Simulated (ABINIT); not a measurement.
# BaO (Fm-3m): G0W0 in ABINIT against the wavefunction cutoff in GW, part 2 of 2

Aim: move the wavefunction cutoff in GW of a G0W0 run on BaO (Fm-3m) over a wide range.

ABINIT 10.8.3; PBE and many-body steps on it, plane waves. Known limits of the many-body steps: not at the basis limit; no spin-orbit coupling.

So far. Step 2 (Screening, 6×6×6 mesh, 75 bands, screening to 163.3 eV): Local fields lower ε∞ by 11 %. Step 5 (18 Ha): The gap on the mesh goes from 1.94 eV to 2.75 eV, a correction of +0.81 eV.

The database entry behind the starting cell differs from later determinations by our own check (about 0.7 % short), so it need not match the best structure at ambient conditions.

**6. Screening, 6×6×6 mesh, 75 bands, screening to 163.3 eV**

This step: RPA screening on PBE, plane waves, norm-conserving pseudopotentials.

The input, run.abi:

```
acell 3*1.0 Angstrom
rprim 
  -0.000000000000 2.750000000000 2.750000000000
  2.750000000000 -0.000000000000 2.750000000000
  2.750000000000 2.750000000000 -0.000000000000
ntypat 2
znucl 56 8
natom 2
typat 1 2
xred 
  0.000000000000 0.000000000000 0.000000000000
  0.500000000000 0.500000000000 0.500000000000
pp_dirpath "pseudos"
pseudos "Ba.upf, O.upf"
ecut 36
ngkpt 6 6 6
nshiftk 1
shiftk 0 0 0
kptopt 1
chksymbreak 0
istwfk *1
occopt 1
irdwfk 1
optdriver 3
nband 75
ecuteps 6
inclvkb 2
awtr 1
symchi 1
ecutwfn 27
indata_prefix "in"
outdata_prefix "out"
tmpdata_prefix "tmp"
```

Started as:

```console
> OMP_NUM_THREADS=1 mpirun -n 8 abinit run.abi > log
```

The log of the run:

```text
.Version 10.8.3 of ABINIT. v10.8.2 released Aug 2026.

 Symmetries : space group Fm -3 m (#225); Bravais cF (face-center cubic)
[... echo of the input left out ...]
== DATASET  1 ==================================================================
-   mpi_nproc: 8, omp_nthreads: 1 (-1 if OMP is not activated)

--- !DatasetInfo
iteration_state: {dtset: 1, }
dimensions: {natom: 2, nkpt: 16, mband: 75, nsppol: 1, nspinor: 1, nspden: 1, mpw: 1895, }
cutoff_energies: {ecut:  27.0, pawecutdg:  -1.0, }
[...]
--------------------------------------------------------------------------------
[... chi0 elements left out ...]
 For q-point:  0.000010 0.000020 0.000030
  dielectric constant =   4.0179
  dielectric constant without local fields =   4.4921

  Average fulfillment of the sum rule on Im[epsilon] for q-point    1 :     74.44  [%]
[... wings left out ...]
  q-point number  2        q = ( 0.166667, 0.000000, 0.000000) [r.l.u.]
--------------------------------------------------------------------------------
[... chi0 elements left out ...]
  Average fulfillment of the sum rule on Im[epsilon] for q-point    2 :     92.39  [%]

 [... 14 further q-points ...]
```

The job ended after 25 s (8 MPI ranks of Intel Xeon Platinum 8488C (Sapphire Rapids), shared host; peak memory 1.4 GiB; 3.3 min of CPU time).

This step gave:

| Item | Value |
| --- | --- |
| ε∞ with local fields, on this mesh, along the program's q direction | 4.018 |
| the same without local fields | 4.492 |
| plasma frequency | 23.03 eV |
| plane waves in the screening matrix | 181 |

**7. 27 Ha**

This step: G0W0 on PBE, plane waves, norm-conserving pseudopotentials.

run.abi, as its differences from that of step 6:

```diff
@@ -23,8 +23,17 @@
 irdwfk 1
-optdriver 3
+optdriver 4
 nband 75
+gwcalctyp 0
+ecutsigx 27
+symsigma 1
+nkptgw 2
+kptgw 
+  0.5000000000 0.5000000000 0.0000000000
+  0.0000000000 0.0000000000 0.0000000000
+bdgw 
+  6 10
+  6 12
 ecuteps 6
-inclvkb 2
-awtr 1
-symchi 1
+irdscr 1
+ppmodel 1
 ecutwfn 27
```

The log of the run:

```text
.Version 10.8.3 of ABINIT. v10.8.2 released Aug 2026.

 Symmetries : space group Fm -3 m (#225); Bravais cF (face-center cubic)
[... echo of the input left out ...]
== DATASET  1 ==================================================================
-   mpi_nproc: 8, omp_nthreads: 1 (-1 if OMP is not activated)

--- !DatasetInfo
iteration_state: {dtset: 1, }
dimensions: {natom: 2, nkpt: 16, mband: 75, nsppol: 1, nspinor: 1, nspden: 1, mpw: 1895, }
cutoff_energies: {ecut:  27.0, pawecutdg:  -1.0, }
[...]
Band     E0 <VxcDFT>   SigX SigC(E0)      Z dSigC/dE  Sig(E)    E-E0       E
[...]
11  10.476  -9.827  -4.987  -3.928   0.842  -0.188  -9.059   0.767  11.243
       12  10.476  -9.827  -4.987  -3.928   0.842  -0.188  -9.059   0.767  11.243

== END DATASET(S) ==============================================================
================================================================================

 -outvars: echo values of variables after computation  --------
           etotal      0.0000000000E+00
            nband          75
             nkpt          16
          spgroup         225
 [... the other variables as echoed above ...]

 Calculation completed.
```

Elapsed: 6.4 s, on 8 MPI ranks; peak memory 1.4 GiB.

This step gave:

* G0W0 gap on the points computed: 2.822 eV
* starting gap on the mesh: 1.938 eV
* k of the valence top: 0.5, 0.5, 0
* k of the conduction bottom: 0.5, 0.5, 0
* least direct G0W0 gap on the computed points: 2.822 eV

Against the run before, the gap moves by +0.073 eV.

**8. Screening, 6×6×6 mesh, 75 bands, screening to 163.3 eV**

This step: RPA screening on PBE, plane waves, norm-conserving pseudopotentials.

run.abi, as its differences from that of step 7:

```diff
@@ -23,18 +23,8 @@
 irdwfk 1
-optdriver 4
+optdriver 3
 nband 75
-gwcalctyp 0
-ecutsigx 27
-symsigma 1
-nkptgw 2
-kptgw 
-  0.5000000000 0.5000000000 0.0000000000
-  0.0000000000 0.0000000000 0.0000000000
-bdgw 
-  6 10
-  6 12
 ecuteps 6
-irdscr 1
-ppmodel 1
-ecutwfn 27
+inclvkb 2
+awtr 1
+symchi 1
 indata_prefix "in"
```

The log of the run:

```text
.Version 10.8.3 of ABINIT. v10.8.2 released Aug 2026.

 Symmetries : space group Fm -3 m (#225); Bravais cF (face-center cubic)
[... echo of the input left out ...]
== DATASET  1 ==================================================================
-   mpi_nproc: 8, omp_nthreads: 1 (-1 if OMP is not activated)

--- !DatasetInfo
iteration_state: {dtset: 1, }
dimensions: {natom: 2, nkpt: 16, mband: 75, nsppol: 1, nspinor: 1, nspden: 1, mpw: 2914, }
cutoff_energies: {ecut:  36.0, pawecutdg:  -1.0, }
[...]
--------------------------------------------------------------------------------
[... chi0 elements left out ...]
 For q-point:  0.000010 0.000020 0.000030
  dielectric constant =   4.0161
  dielectric constant without local fields =   4.4900

  Average fulfillment of the sum rule on Im[epsilon] for q-point    1 :     74.44  [%]
[... wings left out ...]
  q-point number  2        q = ( 0.166667, 0.000000, 0.000000) [r.l.u.]
--------------------------------------------------------------------------------
[... chi0 elements left out ...]
  Average fulfillment of the sum rule on Im[epsilon] for q-point    2 :     92.39  [%]

 [... 14 further q-points ...]
```

Run time: 42 s. Hardware: 8 MPI ranks; peak memory 1.6 GiB.

Numbers from this step:

```yaml
eps_infinity_with_local_fields_on_this_mesh_along_the_program_s_q_direction: 4.016
the_same_without_local_fields: 4.49
plasma_frequency: 23.03 eV
plane_waves_in_the_screening_matrix: 181
```

**9. 36 Ha**

This step: G0W0 on PBE, plane waves, norm-conserving pseudopotentials.

run.abi, as its differences from that of step 8:

```diff
@@ -23,8 +23,17 @@
 irdwfk 1
-optdriver 3
+optdriver 4
 nband 75
+gwcalctyp 0
+ecutsigx 36
+symsigma 1
+nkptgw 2
+kptgw 
+  0.5000000000 0.5000000000 0.0000000000
+  0.0000000000 0.0000000000 0.0000000000
+bdgw 
+  6 10
+  6 12
 ecuteps 6
-inclvkb 2
-awtr 1
-symchi 1
+irdscr 1
+ppmodel 1
 indata_prefix "in"
```

The log of the run:

```text
.Version 10.8.3 of ABINIT. v10.8.2 released Aug 2026.

 Symmetries : space group Fm -3 m (#225); Bravais cF (face-center cubic)
[... echo of the input left out ...]
== DATASET  1 ==================================================================
-   mpi_nproc: 8, omp_nthreads: 1 (-1 if OMP is not activated)

--- !DatasetInfo
iteration_state: {dtset: 1, }
dimensions: {natom: 2, nkpt: 16, mband: 75, nsppol: 1, nspinor: 1, nspden: 1, mpw: 2914, }
cutoff_energies: {ecut:  36.0, pawecutdg:  -1.0, }
[...]
Band     E0 <VxcDFT>   SigX SigC(E0)      Z dSigC/dE  Sig(E)    E-E0       E
[...]
11  10.476  -9.827  -4.987  -3.927   0.841  -0.188  -9.059   0.767  11.243
       12  10.476  -9.827  -4.987  -3.927   0.841  -0.188  -9.059   0.767  11.243

== END DATASET(S) ==============================================================
================================================================================

 -outvars: echo values of variables after computation  --------
           etotal      0.0000000000E+00
            nband          75
             nkpt          16
          spgroup         225
 [... the other variables as echoed above ...]

 Calculation completed.
```

Run time: 9 s. Hardware: 8 MPI ranks; peak memory 1.5 GiB.

Numbers from this step:

```yaml
g0w0_gap_on_the_points_computed: 2.836 eV
starting_gap_on_the_mesh: 1.938 eV
k_of_the_valence_top: 0.5, 0.5, 0
k_of_the_conduction_bottom: 0.5, 0.5, 0
least_direct_g0w0_gap_on_the_computed_points: 2.836 eV
```

Against the run before, the gap moves by +0.014 eV.

**10. Side by side**

Times are wall times on 8 MPI ranks of Intel Xeon Platinum 8488C (Sapphire Rapids), shared host, good to a factor of about two. A run's time includes the screening step that it read.

```
    run   mesh  bands  screening cutoff (eV)  DFT gap (eV)  gap on the mesh (eV)  direct (eV)  ε∞ used  time
10.8 Ha  6×6×6     75                  163.3         1.938                 2.575        2.575     4.12  20 s
  18 Ha  6×6×6     75                  163.3         1.938                 2.749        2.749     4.04  37 s
  27 Ha  6×6×6     75                  163.3         1.938                 2.822        2.822     4.02  31 s
  36 Ha  6×6×6     75                  163.3         1.938                 2.836        2.836     4.02  51 s
```

**11. Summary of results**

```json
{
 "10.8 Ha": "2.575 eV",
 "18 Ha": "2.749 eV",
 "27 Ha": "2.822 eV",
 "36 Ha": "2.836 eV",
 "known limits": "not at the basis limit; no spin-orbit coupling"
}
```

In words: The setting moved: wavefunction cutoff in GW. From 10.8 Ha to 36 Ha the gap moves by +0.26 eV, for 2.6 times the time. The last step still moves it by +0.014 eV. Bands and screening cutoff are coupled, so a series along one setting does not show full convergence. The exchange cutoff follows the wavefunction cutoff here. Bands and cutoff are finite, so the gap is not at the basis limit. The miss can reach some tenths of an eV and take either sign; the mesh is an error of its own. In the G0W0 runs levels were corrected at 2 k points alone, so a gap called «on the mesh» is the least over those, and an edge elsewhere would be missed. The many-body steps are scalar-relativistic: spin-orbit coupling is not in them.

[Paths, hosts, dates, memory and timing lines, banners, echoed tables and standing remarks are left out of the program output.]

[Logs are printed without paths, hosts, clocks, repeated set-up lines and the standing remarks that a program may print on its own settings, such as how far it seeks lower states.]

[Runs of the session that timed out or met a known fault of the program may be left out.]

[Hosts, paths, dates, database ids (printed as entryN), source tags and the programs' standing remarks are cut or masked in the printed files.]

[G0W0 gaps are taken among the corrected bands and points alone; a level outside them can change the order at an edge.]

[Where the unnamed code stands beside ABINIT at settings called matched, ABINIT's density can come from a denser mesh and the files from another edition; pairs whose starting gaps differed by over 0.03 eV were left out, so agreement reads better than it is.]
